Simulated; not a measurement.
# In_Mg (+1) in a 54-atom cell of MgO (Fm-3m), part 2 of 2

Wanted: the geometry of In_Mg at charge +1 in MgO (Fm-3m), and the states that it brings. We take a cell of 54 host atoms with 1 Mg taken out and 1 In put in.

Plane-wave PAW DFT, r2SCAN; relaxation and single points of a defect supercell at fixed charge in a uniform background.

So far: Set-up; Relaxation, r2SCAN.

**3. Levels and charges at this geometry**

Level of this step: plane-wave PAW DFT, r2SCAN; single point of a charged defect supercell on the structure relaxed with r2SCAN; PAW set soft_1.

The relaxed structure is kept and the sampling changed to a 2×2×2 shifted mesh. This run also reports how far each state near the gap is spread.

The sampling is now a 2×2×2 shifted mesh.

The input, qp1.point/input.yaml:

```yaml
crystal:
  checkpoint: "../qp1.relax.run"
  host: checkpoint
total_charge: 1
basis:
  ecutwfc: 500
  xc_grid: 2
hamiltonian:
  xc: r2scan
  pseudopotentials: { kind: paw, paw: { folder: soft_1 } }
kpoints:
  mp_grid: { grid: [2, 2, 2], shift: [0.5, 0.5, 0.5] }
scf:
  occupations: { method: fermi_dirac, width: 0.01 }
  max_iter: 60
output:
  forces: true
  eigenvalues: true
  charged_corrections:
    epsilon: 3.24
    static_epsilon: 10.37
    defect_position: [0.666667, 0.666667, 0.333333]
  eigenstates: { localisation: true }
  populations: true
  band_densities: [{ bands: [v1, v1] }, { bands: [c1, c1] }]
  write_density: true
  write_potential: true
  volumetric_format: npy
checkpoint:
  read: "../qp1.relax.run"
  write: "../qp1.point.run"
  compress: false
  write_wavefunctions: false
  write_every: 100000
```

On the command line:

```sh
> dft run input.yaml --threads 4 --pin off --max-ram 7536MiB --backend cpu --events-out ev --progress --plain --runs-dir out
```

Numbers of over 12 decimals in the logs are rounded to 6 here.

The log of the run:

```text
[...]
Warning: at least one further symmetry operation maps every atom of the structure, as the run holds it, onto an atom to within 2.05e-5 (fractional), and is not used: no operation is sought that the atoms, as the run holds them, miss by more than 2.00e-5, [...]
crystal.checkpoint: the structure is that of <dir>, a `relax` run, at its step 5: its result, under r2scan at a charge of 1 e; 54 atoms read, 0 with a starting moment; crystal.structure_sha256 for this input is
[...]
Crystal: 54 atoms, lattice volume = 502.776 Å³
Basis set: ecut = 500 eV, 12675 PW (Γ), exchange–correlation on 144×144×144 points (8 copies of the dense FFT grid, shifted against one another)
Bands: 271, of which v1, the nominal top of the filled ones, is band 217 counted from 1 (216 counted from 0)
Symmetry: 1 space group operations
[...]
k-points: 4 of 8 (time reversal used)
[...]
Stability of the state it starts from, as read at its close in the unpolarized treatment: not read negative (Ritz values of 1 − χ₀K, real part plus size of imaginary part, from 0.97 to 1.3, by its mixing steps under no symmetry)
[...]
SCF iter   6: F=-71147.282299 eV  HF=-71147.282299 eV  |F-HF|=2.63e-8  |Δ(HF+E_count)|=   3.97e-7  Δρ=4.94e-6  dr2=6.14e-8  dr2_τ=1.02e-8  ethr=2.30e-11  ⟨swp⟩=8.2  Hψ=7135  notcnv=0
SCF 1 converged in 6 iterations: F = -71147.282299 eV  dr2 = 6.14e-8
[...]
SCF converged after 6 iterations
Free energy (F): -71147.282299 eV
[...]
Internal energy: -71147.282299 eV  (E = F + TS)
E sigma→0 (E₀):  -71147.282299 eV
Fermi energy:    10.731216 eV
[...]
--- Forces (eV/Å), atoms counted from 1 ---
  atom   1  Mg     0.00410588     0.00420707     0.00328208
  atom   2  O     -0.00677954    -0.00666768     0.00372206
  [... 18 atoms left out ...]
  atom  21  Mg    -0.00842216     0.00850681    -0.00027640
  [... 6 atoms left out ...]
  atom  28  O      0.02628289     0.02625196    -0.01585764
  [... 3 atoms left out ...]
  atom  32  O      0.02601620    -0.01513629     0.02624490
  [... 1 atom left out ...]
  atom  34  O      0.01478962    -0.02626301    -0.02652458
  [... 2 atoms left out ...]
  atom  37  Mg    -0.00055602     0.00817571    -0.00822442
  [... 1 atom left out ...]
  atom  39  Mg    -0.00212096    -0.00035772    -0.00236304
  [... 4 atoms left out ...]
  atom  44  O     -0.01597600     0.02630959     0.02599829
  [... 1 atom left out ...]
  atom  46  O     -0.02632522     0.01567437    -0.02639383
  [... 3 atoms left out ...]
  atom  50  O     -0.02626963    -0.02614169     0.01538239
  atom  51  In    -0.00009082     0.00029167    -0.00038979
  [... 3 atoms left out ...]
  max |Σ_I F_I| component: 1.38e-2 eV/Å
--- Charged-cell corrections in eV (Makov–Payne, q = +1.000 e, ε = 3.240 of the electrons, 10.370 with the ions) ---
[...]
E_corr1          = +0.807157  (monopole, q²α_M/2εL)
  F Makov-Payne    = n/a  (the rows are of the electrons' constant alone; dft place-levels tells what screens the charge)
[...]
--- Band table (eV) ---
[...]
[... further k-points left out ...]
--- Löwdin populations: 54 sites ---
  site symbol       q [e]
     0     Mg      8.4295
     1      O      7.4200
  [... 18 atoms left out ...]
    20     Mg      8.4159
  [... 6 atoms left out ...]
    27      O      7.2542
  [... 3 atoms left out ...]
    31      O      7.2542
  [... 1 atom left out ...]
    33      O      7.2542
  [... 2 atoms left out ...]
    36     Mg      8.4159
  [... 1 atom left out ...]
    38     Mg      8.4157
  [... 4 atoms left out ...]
    43      O      7.2542
  [... 1 atom left out ...]
    45      O      7.2542
  [... 3 atoms left out ...]
    49      O      7.2542
    50     In     12.0957
  [... 3 atoms left out ...]
  spilling = 0.008175 (of n_electrons = 434.000000)
--- Band densities, each state counted as filled ---
  window                                       electrons  max residual (eV)  cut levels
  bands: [v1, v1]                               2.000000            8.4e-10           1
  bands: [c1, c1]                               2.000000             9.2e-5           0
```

The job ended after 52 s (4 threads of Arm Neoverse V2, shared host; peak memory 3.4 GiB; 3.3 min of CPU time).

Under r2SCAN at a 2×2×2 shifted mesh the largest force component on this structure is 0.03 eV/Å.

States next to the filling edge at the first k-point, on the run's own zero (eigenstates.tsv). The participation number counts the atoms that a state is spread over, of 54; bands count from 0.

| spin | band | energy (eV) | occupation | participation | largest share on | share |
| --- | --- | --- | --- | --- | --- | --- |
| both | 211 | 7.518 | 2.00 | 25.3 | O32 | 0.07 |
| both | 212 | 7.548 | 2.00 | 26.3 | O6 | 0.06 |
| both | 213 | 7.666 | 2.00 | 26.3 | O24 | 0.07 |
| both | 214 | 7.666 | 2.00 | 26.3 | O12 | 0.06 |
| both | 215 | 7.939 | 2.00 | 27.4 | O26 | 0.05 |
| both | 216 | 7.939 | 2.00 | 27.4 | O52 | 0.05 |
| both | 217 | 13.516 | 0.00 | 21.4 | In51 | 0.15 |
| both | 218 | 15.258 | 0.00 | 25.9 | In51 | 0.14 |
| both | 219 | 16.153 | 0.00 | 40.4 | In51 | 0.07 |
| both | 220 | 16.448 | 0.00 | 28.4 | In51 | 0.09 |
| both | 221 | 16.448 | 0.00 | 28.4 | In51 | 0.09 |

Under r2SCAN at the first k-point of a 2×2×2 shifted mesh, the highest filled state is spread over 27 of 54 atoms, and the lowest empty one, 5.58 eV above it, is spread over 21 of 54 atoms.

Löwdin populations of the atoms near the centre, and their excess over far atoms of the same element, which can also hold differences between inequivalent host sites (the log counts sites from 0):

| atom | distance from the centre (Å) | electrons | excess |
| --- | --- | --- | --- |
| In51 | 0.01 | 12.096 | - |
| O34 | 2.14 | 7.254 | -0.166 |
| O50 | 2.14 | 7.254 | -0.166 |
| O32 | 2.14 | 7.254 | -0.166 |
| O46 | 2.14 | 7.254 | -0.166 |
| O28 | 2.15 | 7.254 | -0.166 |
| O44 | 2.15 | 7.254 | -0.166 |
| Mg39 | 3.02 | 8.416 | -0.016 |

Smooth density of the highest filled band in the ac plane at fractional y = 0.667, through the centre, with atoms of Mg and In within 0.45 Å of it.

Ten steps, logarithmic in the rise over the least value, from '0' (0.01 × 1e-3 Å⁻³) to '9' (8.51 × 1e-3 Å⁻³), each cell a mean:
```
3223454332234442111244432
2224666422134664221245653
2333567533323565333225664
3554356534542455445423554
3566434434654234345642343
3566532223565312235654222
2356542132455420123554312
3233322332233211311333223
3223443222112210220233322
2124565421012332210245542
2322466531112344322124553
3443245532221233333312443
3565323421332012124431233
2466531211343125533442112
1345531020233248874343200
2223332233233148997223223
3024443201123316998423321
1124565421023442676324431
2322466532212443222013431
3443245433431244323211332
3565323323553123334421112
3566532222454311223432111
2345432131344320211222102
3222322243122320230122213
```
Columns run along a (8.9 Å), rows up along c (8.9 Å). Atoms in or near the plane, at fractional coordinates: Mg at (0.01, 0.99), Mg at (0.01, 0.33), Mg at (0.00, 0.67), Mg at (0.33, 0.00), Mg at (0.33, 0.33), Mg at (0.33, 0.67), Mg at (0.67, 0.99), In at (0.67, 0.33), Mg at (0.67, 0.67).

Smooth density of the lowest empty band in the ac plane at fractional y = 0.667, through the centre, with atoms of Mg and In within 0.45 Å of it.

Values in Å⁻³, 13 rows by 16 columns, each cell a mean:
```
 0.001  0.001  0.001  0.001  0.001  0.001  0.000  0.001  0.001  0.001  0.001  0.001  0.001  0.002  0.002  0.001
 0.001  0.001  0.001  0.000  0.001  0.001  0.001  0.001  0.001  0.001  0.001  0.001  0.001  0.001  0.001  0.001
 0.001  0.001  0.001  0.001  0.001  0.001  0.001  0.001  0.001  0.001  0.001  0.001  0.001  0.001  0.001  0.001
 0.001  0.001  0.001  0.001  0.001  0.001  0.001  0.002  0.002  0.001  0.001  0.001  0.001  0.001  0.001  0.000
 0.001  0.001  0.001  0.001  0.001  0.001  0.001  0.003  0.003  0.003  0.001  0.001  0.001  0.001  0.001  0.001
 0.001  0.001  0.001  0.001  0.001  0.002  0.004  0.006  0.007  0.007  0.007  0.004  0.002  0.002  0.001  0.001
 0.001  0.001  0.001  0.001  0.001  0.002  0.004  0.011  0.030  0.041  0.036  0.017  0.005  0.003  0.002  0.001
 0.001  0.001  0.001  0.001  0.001  0.002  0.004  0.012  0.049  0.065  0.042  0.058  0.026  0.007  0.003  0.001
 0.002  0.001  0.001  0.001  0.001  0.002  0.002  0.009  0.036  0.058 -0.042 -0.006  0.061  0.023  0.006  0.001
 0.001  0.001  0.001  0.001  0.001  0.001  0.002  0.004  0.010  0.039  0.054  0.039  0.068  0.033  0.008  0.003
 0.002  0.001  0.001  0.001  0.001  0.001  0.001  0.002  0.003  0.007  0.025  0.043  0.043  0.024  0.007  0.003
 0.002  0.001  0.001  0.001  0.001  0.001  0.001  0.001  0.002  0.003  0.005  0.008  0.008  0.008  0.006  0.003
 0.001  0.001  0.001  0.001  0.000  0.001  0.001  0.001  0.001  0.001  0.001  0.002  0.003  0.003  0.003  0.001
```
Columns run along a (8.9 Å), rows up along c (8.9 Å). Atoms in or near the plane, at fractional coordinates: Mg at (0.01, 0.99), Mg at (0.01, 0.33), Mg at (0.00, 0.67), Mg at (0.33, 0.00), Mg at (0.33, 0.33), Mg at (0.33, 0.67), Mg at (0.67, 0.99), In at (0.67, 0.33), Mg at (0.67, 0.67).

Electrostatic potential energy in the ac plane at fractional y = 0.667, through the centre, with atoms of Mg and In within 0.45 Å of it. With pseudopotentials it is smooth inside the atoms' cores, unlike the true potential.

Ten even steps from '_' (-78 eV) to '@' (12 eV), each cell a mean:
```
__..**@@@@@@%%++..__++%%@@@@@@**..__--%%@@@@@@%%--
++==##@@@@@@@@%%**++**%%@@@@@@@@**==++%%@@@@@@@@%%
@@%%%%@@@@@@@@@@@@%%%%@@@@@@@@@@@@%%%%@@@@@@@@@@@@
@@@@@@@@@@@@@@@@@@@@@@@@@@@@@@@@@@@@@@@@@@@@@@@@@@
@@@@@@@@@@@@@@@@@@@@@@@@@@@@@@@@@@@@@@@@@@@@@@@@@@
%%@@@@@@@@@@##**##@@@@@@@@@@%%**##%%@@@@@@@@@@####
--##@@@@@@@@++::::**@@@@@@@@##--..==%%@@@@@@%%++::
__--%%@@@@@@**..__..##@@@@@@%%--____==%%@@@@@@++__
__..**@@@@@@%%++....**@@@@@@@@##::__--%%@@@@@@%%--
++++##@@@@@@@@%%**++##@@@@@@@@@@##++**%%@@@@@@@@%%
@@%%@@@@@@@@@@@@@@@@@@@@@@@@@@@@@@@@%%@@@@@@@@@@@@
@@@@@@@@@@@@@@@@@@@@@@@@@@@@@@@@@@@@@@@@@@@@@@@@@@
@@@@@@@@@@@@@@@@@@@@@@@@@@@@%%%%%%@@@@@@@@@@@@@@@@
%%@@@@@@@@@@%%##%%@@@@@@@@%%##****##@@@@@@@@@@####
--##@@@@@@@@++::--**@@@@@@%%**++++++##@@@@@@%%++::
__::##@@@@@@**..__::##@@@@@@##++++++++##@@@@@@**__
__..**@@@@@@%%==__..**@@@@@@%%**++++++**@@@@@@%%==
**++##@@@@@@@@%%**++##@@@@@@@@%%**++++**%%@@@@@@%%
@@%%@@@@@@@@@@@@@@%%%%@@@@@@@@@@%%####%%@@@@@@@@@@
@@@@@@@@@@@@@@@@@@@@@@@@@@@@@@@@@@@@@@@@@@@@@@@@@@
@@@@@@@@@@@@@@@@@@@@@@@@@@@@@@@@@@@@@@@@@@@@@@@@@@
%%@@@@@@@@@@%%##%%@@@@@@@@@@%%##%%@@@@@@@@@@@@%%##
==##@@@@@@@@**::::**@@@@@@@@##==--++%%@@@@@@%%++::
__--%%@@@@@@**..__..##@@@@@@%%::__..++@@@@@@@@++__
```
Columns run along a (8.9 Å; values clipped at the 3rd and 97th percentile), rows up along c (8.9 Å). Atoms in or near the plane, at fractional coordinates: Mg at (0.01, 0.99), Mg at (0.01, 0.33), Mg at (0.00, 0.67), Mg at (0.33, 0.00), Mg at (0.33, 0.33), Mg at (0.33, 0.67), Mg at (0.67, 0.99), In at (0.67, 0.33), Mg at (0.67, 0.67).

From the caveats of place-levels on the r2SCAN run of this state at a 2×2×2 shifted mesh, each cut to its opening words:

- charge +1: it parts from the run at its places by a charge that spreads by about 1.5 Å along one vector (1.3 Å or more is wide), by its potential at epsilon 3.24, taken [...]
- charge +1: its alignment with the host at atomic sites is doubtful: the cell is too small to show whether the defect's potential has decayed: take a larger one

**4. Outcome**

| Property | Result |
| --- | --- |
| charge | +1 |
| total moment | none, the run has no spin polarisation |
| energy gained in the first finished relaxation of this state as set up | 1.26 eV, from the randomly displaced start |
| largest displacement from the ideal sites | 0.05 Å |
| neighbours of In51 | O 2.14, O 2.14, O 2.14, O 2.14, O 2.14, O 2.14 Å |
| move of In51 off its site | 0.00 Å |
| highest filled state at the first k-point | spread over 27 of 54 atoms |
| lowest empty state at the first k-point | 5.58 eV above it, spread over 21 of 54 atoms |

What this shows: At charge +1 the cell relaxes by 1.26 eV from its start (a figure that depends in part on that start) in its first finished relaxation; after the last one (r2SCAN) atoms stand up to 0.05 Å from the ideal sites; at the first k-point the highest filled state is spread over 27 of 54 atoms and the lowest empty one lies 5.58 eV above it. place-levels (r2SCAN) holds charge +1 at 0 μB, and puts (+1/0) at 5.20 eV above the valence top, with a gap of 5.68 eV. The energy fell by 1.256 eV from the randomly displaced start; against the sites as typed, Mg39 ends farthest off, by 0.05 Å, once the mean shift is taken out. Against a neutral run at the same places, place-levels reads the difference in charge as wide (1.51 Å where it is widest against the cell, wide from 1.26 Å); the carrier so read can be that of either run. Limits: the images are only 8.9 Å apart; r2SCAN makes the gap too small and tends to spread out bound carriers; spin–orbit coupling, which can matter with heavy atoms, is left out.

[Logs are printed without paths, hosts, clocks, repeated set-up lines and the standing remarks that a program may print on its own settings, such as how far it seeks lower states.]

[Hosts, paths, dates, database ids (printed as entryN), source tags and the programs' standing remarks are cut or masked in the printed files.]

[A defect's name tells the site on which it was built; relaxed atoms can leave that site.]

[For some hosts the program warned that the k-mesh of the response run may be too coarse for force constants and the static dielectric constant; such warnings are not shown here.]
